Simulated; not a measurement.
# Bands by layer and vacuum level of the (111) face of fcc Ca (6-atom slab), part 2 of 2

How far below the vacuum do the levels of the (111) face of fcc Ca (6-atom slab) lie, and where along the normal do they sit?

DFT, PBEsol, plane-wave PAW, default files, scalar-relativistic.

So far: The structure; Relaxing the atoms; Bands by layer.

**3. Bands by layer (continued)**

A(k,E), total over k along the path and E. Zero: Fermi level.

Ten even steps from '_' (0.0 eV⁻¹) to '@' (10.9 eV⁻¹), each cell a mean:
```
****++======####==--::::::::::--==**##==--------------==****
##%%%%##%%@@##==::::::......::::::--**%%%%**++++++**##%%%%##
######@@**--::::::::::::::::::::::::::--++++++**********####
@@%%**--::::........::::::::::........::--============++##@@
++==::::........__________________........::======++**##**++
__::--::............__________............::--******++::..__
____::::..................................::--::....________
______::::..............__........__....::::..______________
________::::......____......____......::::..________________
__________::::......................::::____________________
____________..::..................::::______________________
______________..::::..........::::..________________________
__________________..::::::::::::____________________________
____________________________________________________________
____________________________________________________________
____________________________________________________________
____________________________________________________________
____________________________________________________________
____________________________________________________________
____________________________________________________________
____________________________________________________________
____________________________________________________________
```
Columns: k along the path (Å⁻¹) from 0 to 2.51; rows upwards: E (eV) from -7.7 to 1.40.

A(k,E), top over k along the path and E. Zero: Fermi level.

Ten even steps from '_' (0.00 eV⁻¹) to '@' (2.38 eV⁻¹), each cell a mean:
```
@@**--::::--++**==--::::::::::::==****--::::::::::::--==##@@
**####**##%%**==--::::::::::::::----++####********##%%%%##**
++++**%%**--::::::----------------::::--====++++++==========
##**==::::::......::::::::::::::......::--==----------==++##
----::..........____________________......::------====++==--
__..::........__..______________............::====--::..____
____..::..........__..........____........::::..____________
______................______......__........________________
________..........____......____..........__________________
__________..............................____________________
______________........................______________________
________________..................__________________________
____________________............____________________________
____________________________________________________________
____________________________________________________________
____________________________________________________________
____________________________________________________________
____________________________________________________________
____________________________________________________________
____________________________________________________________
____________________________________________________________
____________________________________________________________
```
Columns: k along the path (Å⁻¹) from 0 to 2.51; rows upwards: E (eV) from -7.7 to 1.40.

A(k,E), middle over k along the path and E. Zero: Fermi level.

Values in eV⁻¹, 12 rows by 16 columns, each cell a mean:
```
1.16 1.18 1.09 1.07 0.56 0.34 0.29 0.31 0.43 0.84 1.05 0.85 0.74 0.81 1.00 1.19
1.44 1.20 0.64 0.36 0.32 0.30 0.30 0.30 0.31 0.34 0.54 0.84 0.87 0.89 1.01 1.39
0.77 0.45 0.36 0.23 0.15 0.08 0.08 0.08 0.10 0.18 0.30 0.49 0.79 0.89 1.05 0.80
0.07 0.39 0.30 0.24 0.27 0.22 0.20 0.21 0.25 0.26 0.23 0.44 0.52 0.40 0.13 0.05
0.02 0.06 0.37 0.32 0.16 0.22 0.23 0.23 0.19 0.21 0.39 0.25 0.04 0.03 0.02 0.02
0.01 0.01 0.07 0.34 0.35 0.28 0.17 0.21 0.33 0.38 0.22 0.02 0.01 0.01 0.01 0.01
0.01 0.01 0.01 0.05 0.27 0.35 0.38 0.38 0.31 0.16 0.02 0.01 0.01 0.01 0.01 0.01
0.00 0.00 0.01 0.01 0.02 0.08 0.18 0.13 0.04 0.01 0.01 0.01 0.00 0.00 0.00 0.00
0.00 0.00 0.00 0.00 0.01 0.01 0.01 0.01 0.01 0.01 0.00 0.00 0.00 0.00 0.00 0.00
0.00 0.00 0.00 0.00 0.00 0.00 0.01 0.01 0.00 0.00 0.00 0.00 0.00 0.00 0.00 0.00
0.00 0.00 0.00 0.00 0.00 0.00 0.00 0.00 0.00 0.00 0.00 0.00 0.00 0.00 0.00 0.00
0.00 0.00 0.00 0.00 0.00 0.00 0.00 0.00 0.00 0.00 0.00 0.00 0.00 0.00 0.00 0.00
```
Columns: k along the path (Å⁻¹) from 0 to 2.51; rows upwards: E (eV) from -7.7 to 1.40.

Peaks of A(k,E) at the labelled points: for each region the eleven nearest the zero at most, each over 6 % of that point's highest, and the highest may be left out; weight and spread sum the levels within three half widths or 0.3 eV, so near peaks share levels. Peaks of the spectral function, the first 40 of 63 rows:

| point | weight on | E (eV) | A (1/eV) | weight near the peak | rms spread of levels (eV) |
| --- | --- | --- | --- | --- | --- |
| K | total | -0.18 | 15.97 | 7 | 0.121 |
| K | total | 0.18 | 11.03 | 3 | 0.035 |
| K | total | 0.52 | 11.05 | 4 | 0.134 |
| K | total | 0.92 | 10.7 | 5 | 0.108 |
| K | total | 1.08 | 9.952 | 7 | 0.183 |
| K | total | 1.32 | 7.972 | 4 | 0.115 |
| K | top | -0.16 | 2.426 | 1.084 | 0.131 |
| K | top | 0.16 | 1.666 | 0.707 | 0.143 |
| K | top | 0.52 | 1.576 | 0.547 | 0.132 |
| K | top | 1.1 | 2.781 | 1.879 | 0.174 |
| K | top | 1.32 | 2.922 | 1.432 | 0.113 |
| K | middle | -0.24 | 2.035 | 0.653 | 0.045 |
| K | middle | 0.16 | 2.698 | 0.976 | 0.098 |
| K | middle | 0.52 | 1.08 | 0.496 | 0.147 |
| K | middle | 0.92 | 2.434 | 1.001 | 0.09 |
| Γ | total | -3.26 | 3.511 | 1 | 0 |
| Γ | total | -2.68 | 3.418 | 1 | 0 |
| Γ | total | -1.96 | 3.362 | 1 | 0 |
| Γ | total | -1.3 | 3.337 | 1 | 0 |
| Γ | total | 0 | 3.754 | 2 | 0.142 |
| Γ | total | 0.28 | 3.946 | 2 | 0.142 |
| Γ | total | 0.64 | 3.787 | 1 | 0 |
| Γ | total | 1.12 | 3.82 | 1 | 0 |
| Γ | top | -3.74 | 0.68 | 0.263 | 0.104 |
| Γ | top | -3.26 | 0.823 | 0.24 | 0 |
| Γ | top | -2.68 | 0.78 | 0.23 | 0 |
| Γ | top | -1.96 | 0.643 | 0.191 | 0 |
| Γ | top | -1.3 | 0.445 | 0.129 | 0 |
| Γ | top | 0 | 0.91 | 0.571 | 0.14 |
| Γ | top | 0.28 | 1.256 | 0.571 | 0.14 |
| Γ | top | 0.64 | 0.957 | 0.25 | 0 |
| Γ | top | 1.12 | 0.864 | 0.223 | 0 |
| Γ | middle | -3.96 | 0.775 | 0.25 | 0.054 |
| Γ | middle | -3.26 | 0.869 | 0.264 | 0 |
| Γ | middle | -2.68 | 0.255 | 0.066 | 0 |
| Γ | middle | -1.94 | 0.59 | 0.179 | 0 |
| Γ | middle | -1.3 | 0.527 | 0.159 | 0 |
| Γ | middle | 0 | 0.493 | 0.2 | 0.13 |
| Γ | middle | 0.28 | 0.286 | 0.2 | 0.13 |
| Γ | middle | 0.64 | 0.428 | 0.115 | 0 |

The DOS has structure finer than the step of the table below, so its rows give means over 2 eV, whole bins alone (the curve runs from -25.4 to 1.82 eV). Peaks (eV: height): total -23.3: 37.2, -22.9: 73.8, 0.7: 18.3; Ca 3d* 0.7: 17.9; Ca 4s -2.6: 2.34, -2.0: 2.95, -0.9: 3.87; Ca 4p -2.6: 0.0234, -2.1: 0.0292, -1.5: 0.0270; Ca 3p -23.3: 37.2, -22.9: 73.7.

* holds the states left over by the projection beside any projected weight of its own. Table of DOS by E, zero at the Fermi level; means over each step; values in states/eV/cell:

| E (eV) | total | Ca 3d* | Ca 4s | Ca 4p | Ca 3p |
| --- | --- | --- | --- | --- | --- |
| -24 | 8.86 | 0 | 0.0158 | 0 | 8.84 |
| -22 | 9.14 | 0 | 0.0152 | 0 | 9.12 |
| -20 | 0 | 0 | 0 | 0 | 0 |
| -18 | 0 | 0 | 0 | 0 | 0 |
| -16 | 0 | 0 | 0 | 0 | 0 |
| -14 | 0 | 0 | 0 | 0 | 0 |
| -12 | 0 | 0 | 0 | 0 | 0 |
| -10 | 0 | 0 | 0 | 0 | 0 |
| -8 | 0 | 0 | 0 | 0 | 0 |
| -6 | 0 | 0 | 0 | 0 | 0 |
| -4 | 0.509 | 0.00398 | 0.501 | 0.00323 | 0 |
| -2 | 2.79 | 0.224 | 2.54 | 0.0211 | 0 |
| 0 | 9.08 | 7.32 | 1.75 | 0.00571 | 0 |

Sums over each group's atoms; a table of it gives point samples, which can step over narrow peaks. The DOS of the group by E, zero at the Fermi level; 7 of 12 lines; values in states/eV:

| E (eV) | other layers: Ca 4s | layer 1: Ca 4s | layer 3: Ca 4s | layer 2: Ca 4s | other layers: Ca 4p | layer 2: Ca 4p | layer 3: Ca 4p |
| --- | --- | --- | --- | --- | --- | --- | --- |
| -24 | 0 | 0 | 0 | 0 | 0 | 0 | 0 |
| -23 | 0.0515 | 0.00859 | 0.0251 | 0.0178 | 0 | 0 | 0 |
| -22 | 0 | 0 | 0 | 0 | 0 | 0 | 0 |
| -21 | 0 | 0 | 0 | 0 | 0 | 0 | 0 |
| -20 | 0 | 0 | 0 | 0 | 0 | 0 | 0 |
| -19 | 0 | 0 | 0 | 0 | 0 | 0 | 0 |
| -18 | 0 | 0 | 0 | 0 | 0 | 0 | 0 |
| -17 | 0 | 0 | 0 | 0 | 0 | 0 | 0 |
| -16 | 0 | 0 | 0 | 0 | 0 | 0 | 0 |
| -15 | 0 | 0 | 0 | 0 | 0 | 0 | 0 |
| -14 | 0 | 0 | 0 | 0 | 0 | 0 | 0 |
| -13 | 0 | 0 | 0 | 0 | 0 | 0 | 0 |
| -12 | 0 | 0 | 0 | 0 | 0 | 0 | 0 |
| -11 | 0 | 0 | 0 | 0 | 0 | 0 | 0 |
| -10 | 0 | 0 | 0 | 0 | 0 | 0 | 0 |
| -9 | 0 | 0 | 0 | 0 | 0 | 0 | 0 |
| -8 | 0 | 0 | 0 | 0 | 0 | 0 | 0 |
| -7 | 0 | 0 | 0 | 0 | 0 | 0 | 0 |
| -6 | 0 | 0 | 0 | 0 | 0 | 0 | 0 |
| -5 | 0 | 0 | 0 | 0 | 0 | 0 | 0 |
| -4 | 0.114 | 0.0174 | 0.0527 | 0.0444 | 2.6e-4 | 7.5e-5 | 8.5e-5 |
| -3 | 0.754 | 0.251 | 0.242 | 0.261 | 0.00668 | 0.00288 | 0.00223 |
| -2 | 1.35 | 0.474 | 0.438 | 0.436 | 0.0129 | 0.00508 | 0.00447 |
| -1 | 1.80 | 0.596 | 0.628 | 0.577 | 0.00857 | 0.00269 | 0.00304 |
| 0 | 0.694 | 0.242 | 0.229 | 0.223 | 0.00148 | 4.9e-4 | 4.0e-4 |
| 1 | 0.0882 | 0.0384 | 0.0279 | 0.0218 | 8.3e-4 | 3.4e-4 | 3.5e-4 |

Simulated valence spectra by photon energy, shown to 13 eV, since a deeper line would dwarf them at some energies; the 100 % can be that line's tail at the edge; this run's widths, added to any smearing of the DOS itself: Gaussian 0.3 eV, Lorentzian 0.2 eV. The intensity by binding energy, zero at the Fermi level; values in % of the maximum within 13 eV:

| binding energy (eV) | 21.2 eV | 150 eV | 1486.7 eV | 5414.7 eV | 9251.7 eV |
| --- | --- | --- | --- | --- | --- |
| -1.0 | 2.12 | 2.39 | 2.41 | 2.09 | 2.05 |
| -0.5 | 7.06 | 7.30 | 5.26 | 4.63 | 4.57 |
| 0.0 | 76.9 | 75.2 | 36.0 | 30.7 | 30.4 |
| 0.5 | 73.8 | 80.1 | 88.3 | 85.2 | 85.1 |
| 1.0 | 38.2 | 49.0 | 98.8 | 99.2 | 99.2 |
| 1.5 | 20.2 | 31.3 | 89.0 | 90.4 | 90.5 |
| 2.0 | 11.1 | 20.9 | 73.8 | 75.4 | 75.4 |
| 2.5 | 6.77 | 14.8 | 59.2 | 60.6 | 60.6 |
| 3.0 | 4.28 | 10.4 | 44.5 | 45.6 | 45.6 |
| 3.5 | 2.58 | 6.56 | 29.4 | 30.0 | 30.0 |
| 4.0 | 1.00 | 2.46 | 10.4 | 10.4 | 10.4 |
| 4.5 | 0.374 | 0.882 | 2.60 | 2.28 | 2.22 |
| 5.0 | 0.253 | 0.654 | 1.65 | 1.27 | 1.21 |
| 5.5 | 0.192 | 0.562 | 1.31 | 0.905 | 0.837 |
| 6.0 | 0.153 | 0.515 | 1.15 | 0.711 | 0.638 |
| 6.5 | 0.125 | 0.491 | 1.06 | 0.594 | 0.516 |
| 7.0 | 0.105 | 0.481 | 1.02 | 0.519 | 0.436 |
| 7.5 | 0.0889 | 0.480 | 1.00 | 0.469 | 0.381 |
| 8.0 | 0.0766 | 0.487 | 1.01 | 0.436 | 0.343 |
| 8.5 | 0.0668 | 0.500 | 1.03 | 0.416 | 0.316 |
| 9.0 | 0.0587 | 0.518 | 1.06 | 0.404 | 0.297 |
| 9.5 | 0.0520 | 0.542 | 1.11 | 0.400 | 0.284 |
| 10.0 | 0.0465 | 0.572 | 1.17 | 0.402 | 0.277 |
| 10.5 | 0.0418 | 0.607 | 1.24 | 0.410 | 0.274 |
| 11.0 | 0.0377 | 0.648 | 1.32 | 0.422 | 0.276 |
| 11.5 | - | 0.696 | 1.42 | 0.440 | 0.281 |
| 12.0 | - | 0.752 | 1.53 | 0.464 | 0.289 |
| 12.5 | - | 0.818 | 1.66 | 0.493 | 0.302 |

Maxima picked by a test of local sharpness, so broad peaks and shoulders can be missing; peaks within 0.45 eV of a curve's cut are left out. Valence peaks, by row:

| photon energy (eV) | binding energy (eV) | height (% of the maximum within 13 eV) | main shell | its share (%) |
| --- | --- | --- | --- | --- |
| 21.2 | 0.2 | 100 | Ca 3d* | 96.48 |
| 150 | 23 | 2692 | Ca 3p | 99.99 |
| 150 | 0.2 | 100 | Ca 3d* | 89.04 |
| 1487 | 22.95 | 6108 | Ca 3p | 99.97 |
| 1487 | 0.9 | 100 | Ca 4s | 96.37 |
| 5415 | 22.95 | 1624 | Ca 3p | 99.86 |
| 5415 | 0.9 | 100 | Ca 4s | 99.66 |
| 9252 | 22.95 | 880.6 | Ca 3p | 99.75 |
| 9252 | 0.9 | 100 | Ca 4s | 99.86 |

The planar mean, electrostatic potential oscillates, so the rows of the table below give means over windows of 3.12 Å about each position, cut where the curve ends. Its maxima inside the range that stand out by 2 % of the span (Å: eV): 9.8: 1.31, 12.9: 1.46, 16.1: 1.76, 19.2: 1.46, 22.3: 1.31. Its minima: 8.3: -9.48, 11.3: -9.18, 14.4: -9.34, 17.7: -9.34, 20.8: -9.18, 23.8: -9.48.

From the Fermi level. The planar mean, electrostatic potential by z; means over each step:

z (Å), planar mean, electrostatic potential (eV) and a bar from the least value:
```
     1.56       2.88 ##############################
     4.68       2.78 ##############################
     7.80      -3.00 #
    10.92      -2.95 #
    14.04      -2.93 #
    17.16      -2.83 ##
    20.28      -2.90 #
    23.40      -3.17 
    26.52       2.36 ###########################
    29.64       2.88 ##############################
```

Window up to 1.8 eV. Shell moments, by row:

| element | shell | occupied states an atom | centre of occupied part (eV) | rms width of occupied part (eV) | centre up to the window's top (eV) | rms width up to the window's top (eV) |
| --- | --- | --- | --- | --- | --- | --- |
| Ca | 4s | 1.507 | -1.767 | 2.017 | -1.608 | 2.031 |
| Ca | 3p | 5.989 | -23.04 | 0.2334 | -23.04 | 0.2334 |
| Ca | 3d* | 0.4985 | -0.5085 | 0.5334 | 0.7558 | 0.6979 |

The spectra weight each projected shell by its atomic cross section (Dirac–Hartree–Slater) and angular factor, for linear light with the analyser at 0° from the polarisation. Broadening, on top of any smearing of the DOS itself: a Gaussian of 0.3 eV and a Lorentzian of 0.2 eV plus 0 times the binding energy (full widths), Fermi edge at 300 K. Each atom is damped by exp[−depth/(λ cos θ)], θ = 30° from the normal, λ from the universal curve. Curves are cut 10 eV under the photon energy, above any shell that the free atom's threshold puts out of reach, or at the lower edge of the window: 11.2 eV at 21.2 eV, 25.4 eV at 150 eV, 25.4 eV at 1486.7 eV, 25.4 eV at 5414.7 eV and 25.4 eV at 9251.7 eV. A star in tables and legends marks shells that hold the states left over by the projection (6.2 % of the filled ones), a stand-in for orbitals that the files don't project on. Dipole terms alone, which is rough above 3 keV; no background, satellites or final-state effects.

Share of each shell in the spectrum's area (%), by photon energy:

| shell | 21.2 eV | 150 eV | 1486.7 eV | 5414.7 eV | 9251.7 eV |
| --- | --- | --- | --- | --- | --- |
| Ca 4s | 14.0 | 1.9 | 4.6 | 15.9 | 25.9 |
| Ca 3p | 0.0 | 94.7 | 95.3 | 84.1 | 74.1 |
| Ca 3d* | 86.0 | 3.4 | 0.2 | 0.0 | 0.0 |

Cross sections used, in Mb an electron:

| shell | 21.2 eV | 150 eV | 1486.7 eV | 5414.7 eV | 9251.7 eV |
| --- | --- | --- | --- | --- | --- |
| Ca 4s | 0.084 | 0.010 | 1.7e-4 | 8.7e-6 | 2.2e-6 |
| Ca 3p | - | 0.16 | 0.0011 | 2.0e-5 | 3.2e-6 |
| Ca 3d* | 3.3 | 0.075 | 3.2e-5 | 1.4e-7 | 1.3e-8 |

Regions along c: top from 22.3 to 27.8 Å, middle from 14.6 to 17.6 Å. The middle region lies between layers and holds no atom.

States with weight above 0.08 nearest the zero at K of the zone, within the window kept, -4.0 to 1.5 eV (levels that the program groups as degenerate share a row):

| E (eV) | weight, total | weight, top | weight, middle |
| --- | --- | --- | --- |
| -0.26 | 1.00 | 0.14 | 0.22 |
| -0.24 | 2.00 | 0.21 | 0.29 |
| -0.16 | 1.00 | 0.27 | 0.03 |
| -0.14 | 2.00 | 0.25 | 0.10 |
| 0.12 | 1.00 | 0.22 | 0.36 |
| 0.19 | 2.00 | 0.24 | 0.51 |
| 0.50 | 2.00 | 0.22 | 0.10 |
| 0.55 | 1.00 | 0.19 | 0.11 |
| 0.82 | 1.00 | 0.14 | 0.29 |
| 0.93 | 2.00 | 0.31 | 0.55 |

States with weight above 0.08 nearest the zero at Γ of the zone, within the window kept, -4.0 to 1.5 eV (levels that the program groups as degenerate share a row):

| E (eV) | weight, total | weight, top | weight, middle |
| --- | --- | --- | --- |
| -3.97 | 1.00 | 0.07 | 0.23 |
| -3.74 | 1.00 | 0.19 | 0.01 |
| -3.27 | 1.00 | 0.24 | 0.26 |
| -2.68 | 1.00 | 0.23 | 0.07 |
| -1.95 | 1.00 | 0.19 | 0.18 |
| -1.29 | 1.00 | 0.13 | 0.16 |
| 0.00 | 1.00 | 0.23 | 0.14 |
| 0.28 | 1.00 | 0.34 | 0.06 |
| 0.63 | 1.00 | 0.25 | 0.12 |
| 1.13 | 1.00 | 0.22 | 0.15 |

States with weight above 0.08 nearest the zero at M of the zone, within the window kept, -4.0 to 1.5 eV (levels that the program groups as degenerate share a row):

| E (eV) | weight, total | weight, top | weight, middle |
| --- | --- | --- | --- |
| -0.73 | 1.00 | 0.21 | 0.11 |
| -0.62 | 1.00 | 0.26 | 0.06 |
| -0.52 | 1.00 | 0.12 | 0.25 |
| -0.13 | 1.00 | 0.11 | 0.25 |
| 0.08 | 1.00 | 0.23 | 0.09 |
| 0.33 | 1.00 | 0.21 | 0.14 |
| 0.50 | 1.00 | 0.12 | 0.10 |
| 0.56 | 1.00 | 0.01 | 0.35 |
| 0.67 | 1.00 | 0.44 | 0.01 |
| 0.67 | 1.00 | 0.46 | 0.00 |

The largest force component on a free atom is 0.003 eV/Å, so the atoms are at rest for these settings too. At the Fermi level the DOS is 8.32 states/eV a cell.

**4. Outcome**

| Property | Result |
| --- | --- |
| work function | 2.88 eV |

What this shows: The Fermi level of the (111) face of fcc Ca (6-atom slab) lies 2.88 eV below the vacuum. These regions are too coarse for a count of the upper face's surface states. At 21.2 eV the valence spectrum has its highest listed peak within 10.8 eV at 0.2 eV (Ca 3d*). At 1486.7 eV the valence spectrum has its highest listed peak within 13 eV at 0.9 eV (Ca 4s), and the deeper Ca 3p line at 22.9 eV is higher still (without the spin–orbit splitting that a measurement shows). The shell named is the one with most of the intensity, cross sections included, not always the one with most states there. In the main run, from 1486.7 eV towards hard X-rays the Ca 4s share grows by 21 points, as its cross section falls more slowly with photon energy than those of the shells it gains on. Small or evenly spaced maxima in the DOS and spectra can be ripples of the k-mesh or the slab's few quantum-well levels.

Wall times of the underlying runs (PBEsol, Ca, 6 atoms, k-mesh 12×12×1, cutoff 420 eV), all on 4 threads of Arm Neoverse V1, shared host:

| run | wall time |
| --- | --- |
| relaxation of atoms | 19 s |
| SCF, states at listed k-points, fields at the nuclei and DOS | 18 s |

[Logs are printed without paths, hosts, clocks, repeated set-up lines and the standing remarks that a program may print on its own settings, such as how far it seeks lower states.]

[Hosts, paths, dates, database ids (printed as entryN), source tags and the programs' standing remarks are cut or masked in the printed files.]

[Maps of the electrostatic potential energy from the program leave out the sawtooth potential of an applied field or a dipole correction, so their vacuum need not be flat; work functions include it.]
